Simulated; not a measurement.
# TePb (Fm-3m): converging the G0W0 gap, part 2 of 2

Wanted: a G0W0 gap for TePb (Fm-3m) that is converged in bands and cutoff, or an estimate of the limit.

G0W0 on PBE, plane waves, PAW. Known limits of the many-body steps: not at the basis limit; model gap, bands may invert with spin-orbit coupling; mesh may overstate the screening; no spin-orbit coupling; coarse k mesh.

So far. Step 4 (433 empty bands, screening to 200 eV): Against the run with 4×4×4 mesh, 201 empty bands, screening to 120 eV, the gap moves by +0.08 eV.

**5. Changing the frequency model: 4×4×4 mesh, 201 empty bands, screening to 120 eV, plasmon pole**

A plasmon pole stands in for the full frequency dependence of the screening; this run shows what that costs in accuracy. Bands and cutoff differ from the step before, so it is read against an earlier run that matches them.

Contents of input.yaml:

```yaml
crystal:
  lattice:
    - [0.0, 3.231, 3.231]
    - [3.231, 0.0, 3.231]
    - [3.231, 3.231, 0.0]
  atoms:
    - { symbol: Te, position: [0.5, 0.5, 0.5] }
    - { symbol: Pb, position: [0.0, 0.0, 0.0] }
kpoints:
  mp_grid: { grid: [4, 4, 4] }
hamiltonian:
  xc: pbe
scf:
  occupations: { method: fixed }
gw:
  n_empty_bands: 201
  ecut_chi: 120
  qp_bands: [v2, c2]
  qp_kpoints: band_edges
  screening: { model: godby_needs }
```

On the command line:

```sh
$ dft run input.yaml --threads 3 --pin off --max-ram 92160MiB --backend cuda --events-out ev --progress --plain --runs-dir out --devices 1 --max-vram 13GiB  # rebuilt from the run's record
```

Numbers of over 12 decimals in the logs are rounded to 6 here.

What it wrote:

```text
GPUs: using 1 of 1 available (devices: 1).
[...]
GPU FFT provider: cuFFT
GPU libraries: cuBLAS 13.8.2, cuFFT 12.4.0, cuSOLVER 12.3.4
Crystal: 2 atoms, lattice volume = 67.459 Å³
Basis set: ecut = 420 eV, 1363 PW (Γ)
Bands: 19, of which v1, the nominal top of the filled ones, is band 15 counted from 1 (14 counted from 0)
Symmetry: 48 space group operations
[...]
k-points: 8 of 64
[...]
5    16     10.3778    -9.5562    -3.4311   -12.9047  0.7957    10.2952    10.2952  root
     5    17     10.4826    -9.2081    -3.4243   -12.5130  0.7959    10.3633    10.3632  root
     7    14      4.9120   -14.5507     2.5841   -11.3363  0.7621     4.2788     4.2817  root
     7    15      8.3396   -15.7510     1.0041   -14.3615  0.7841     7.9534     7.9542  root
     7    16     10.3712    -8.7103    -3.6066   -12.2213  0.7976    10.2756    10.2756  root
     7    17     13.9228    -7.2188    -4.6107   -11.7456  0.7813    13.8388    13.8388  root
[key lines of the parts left out:]
SCF converged after 6 iterations
Free energy (F): -18887.156852 eV
Fermi energy:    8.702420 eV
```

It took 8.4 s on 1 × NVIDIA H100 80GB HBM3 (shared by 6 runs) with 3 threads of AMD EPYC 7R13 (Zen 3), shared host; peak memory 1.2 GiB.

Numbers from this step:

```
bands summed                                 : 216
plasmon-pole fit frequency                   : 24.76 eV
RPA ε∞ on this mesh (eigenvalues)            : 39.10, 39.10, 39.10
plane waves in the screening matrix          : 181
G0W0 gap on the mesh                         : 0.8825 eV
k of the valence top                         : 0, 0, -0.5
k of the conduction bottom                   : 0, 0, -0.5
starting gap on the mesh                     : 0.7297 eV
least direct G0W0 gap on the computed points : 0.8825 eV
```

Against the run with 4×4×4 mesh, 201 empty bands, screening to 120 eV, the gap moves by −0.05 eV.

**6. Changing the files: 4×4×4 mesh, 201 empty bands, screening to 120 eV, hard PAW files**

Other atomic data (hard PAW) test the pseudisation: the cutoff goes from 420 to 640 eV and the valence electrons from 30 to 38, which opens shells that were frozen.

Changes to input.yaml since step 5:

```diff
@@ -12,2 +12,3 @@
   xc: pbe
+  pseudopotentials: { kind: paw, source: dft }
 scf:
@@ -19,2 +20,2 @@
   qp_kpoints: band_edges
-  screening: { model: godby_needs }
+  screening: { model: contour_deformation }
```

What it wrote:

```text
GPUs: using 1 of 1 available (devices: 1).
[...]
GPU FFT provider: cuFFT
GPU libraries: cuBLAS 13.8.2, cuFFT 12.4.0, cuSOLVER 12.3.4
Crystal: 2 atoms, lattice volume = 67.459 Å³
Basis set: ecut = 640 eV, 2445 PW (Γ)
Bands: 23, of which v1, the nominal top of the filled ones, is band 19 counted from 1 (18 counted from 0)
Symmetry: 48 space group operations
[...]
k-points: 8 of 64
[...]
5    20     11.7190    -9.5424    -3.4507   -12.8908  0.7599    11.6168    11.6165  root
     5    21     11.8253    -9.2008    -3.4122   -12.5049  0.7575    11.7175    11.7172  root
     7    18      6.2516   -14.5614     2.8062   -11.3475  0.6749     5.8350     5.8439  root
     7    19      9.6786   -15.7286     0.9995   -14.3397  0.7478     9.2856     9.2894  root
     7    20     11.7137    -8.7070    -3.5992   -12.2170  0.7615    11.6246    11.6244  root
     7    21     15.2630    -7.1961    -4.6585   -11.7192  0.7332    15.1282    15.1278  root
[key lines of the parts left out:]
SCF converged after 7 iterations
Free energy (F): -22276.259112 eV
Fermi energy:    10.039535 eV
```

It took 7.4 s on 1 × NVIDIA H100 80GB HBM3 (shared by 6 runs) with 3 threads; peak memory 1.2 GiB.

This step gave:

- bands summed: 220
- RPA ε∞ on this mesh (eigenvalues): 38.86, 38.86, 38.86
- plane waves in the screening matrix: 181
- G0W0 gap on the mesh: 0.9119 eV
- k of the valence top: 0, 0, -0.5
- k of the conduction bottom: 0, 0, -0.5
- starting gap on the mesh: 0.7331 eV
- least direct G0W0 gap on the computed points: 0.9119 eV

Against the run with 4×4×4 mesh, 201 empty bands, screening to 120 eV, the gap moves by −0.02 eV.

**7. Side by side**

Times are wall times on 1 × NVIDIA H100 80GB HBM3 (shared by 6 runs) with 3 threads of AMD EPYC 7R13 (Zen 3), shared host, good to a factor of about two.

```tsv
mesh	files	frequency	bands summed	cutoff (eV)	start (eV)	G0W0 (eV)	time	host memory (GiB)
4×4×4	default PAW	contour deformation	86	60	0.730	0.827	4.9 s	1.1
4×4×4	default PAW	contour deformation	216	120	0.730	0.935	7 s	1.1
4×4×4	default PAW	contour deformation	448	200	0.730	1.019	7 s	1.4
4×4×4	default PAW	plasmon pole	216	120	0.730	0.882	8.4 s	1.2
4×4×4	hard PAW	contour deformation	220	120	0.733	0.912	7.4 s	1.2
```

The parts of the quasiparticle energy at the two band edges (eV; QP = start + Σx + Σc − Vxc):

```tsv
run	edge	start	Σx	Σc	Vxc	Z	QP
86 bands	valence top	8.70	-15.41	0.90	-14.53	0.76	8.72
86 bands	conduction bottom	9.43	-8.04	-3.15	-11.32	0.77	9.55
216 bands	valence top	8.70	-15.41	0.54	-14.53	0.76	8.36
216 bands	conduction bottom	9.43	-8.04	-3.41	-11.32	0.77	9.29
448 bands	valence top	8.70	-15.41	0.36	-14.53	0.76	8.18
448 bands	conduction bottom	9.43	-8.04	-3.50	-11.32	0.77	9.20
```

**8. Summary of results**

```yaml
86_bands_60_ev: 0.827 eV
216_bands_120_ev: 0.935 eV
448_bands_200_ev: 1.019 eV
estimated_limit_in_bands_and_cutoff: 1.10 eV
mesh_and_start: 4×4×4, PBE
```

In words: A line in one over the bands through the two highest rungs gives 1.10 eV, +0.08 eV from the top rung; the pair below gives 1.01 eV, so the estimate is still climbing. The rungs stand 0.27 eV (86 bands), 0.16 eV (216 bands) and 0.08 eV (448 bands) from it. From 86 to 448 bands the gap moves by +0.19 eV. Σc changes by −0.54 eV at the valence top and −0.35 eV at the conduction bottom, so the levels themselves move more than the gap between them. The plasmon-pole model gives −0.05 eV against contour deformation, 26 % of the correction, and saved no time in this program. Hard PAW files move the gap by −0.02 eV at equal bands and cutoff, +0.003 eV of it in the start. The cheapest rung within 0.1 eV of this estimate is that with 448 bands (7 s). The 4×4×4 mesh is coarse for this cell (its supercell is 18 Å along the shortest edge). The RPA ε∞ on it, from the PBE start, is 39.06; such meshes misread the long-range screening, most where the gap is narrow. Where an edge is built on 6p states of lead, bismuth or thallium, scalar-relativistic gaps usually stand too wide, by a few tenths to over one eV. The RPA ε∞ on this mesh reaches over 25; with a narrow direct gap a coarse mesh can overstate it, and the correction is then too small. The many-body steps are scalar-relativistic: spin-orbit coupling is not in them.

[Paths, hosts, dates, memory and timing lines, banners, echoed tables and standing remarks are left out of the program output.]

[Logs are printed without paths, hosts, clocks, repeated set-up lines and the standing remarks that a program may print on its own settings, such as how far it seeks lower states.]

[Runs of the session that timed out or met a known fault of the program may be left out.]

[Cells called generated may have been cut or substituted from an entry of the Crystallography Open Database or the Materials Project.]

[Hosts, paths, dates, database ids (printed as entryN), source tags and the programs' standing remarks are cut or masked in the printed files.]
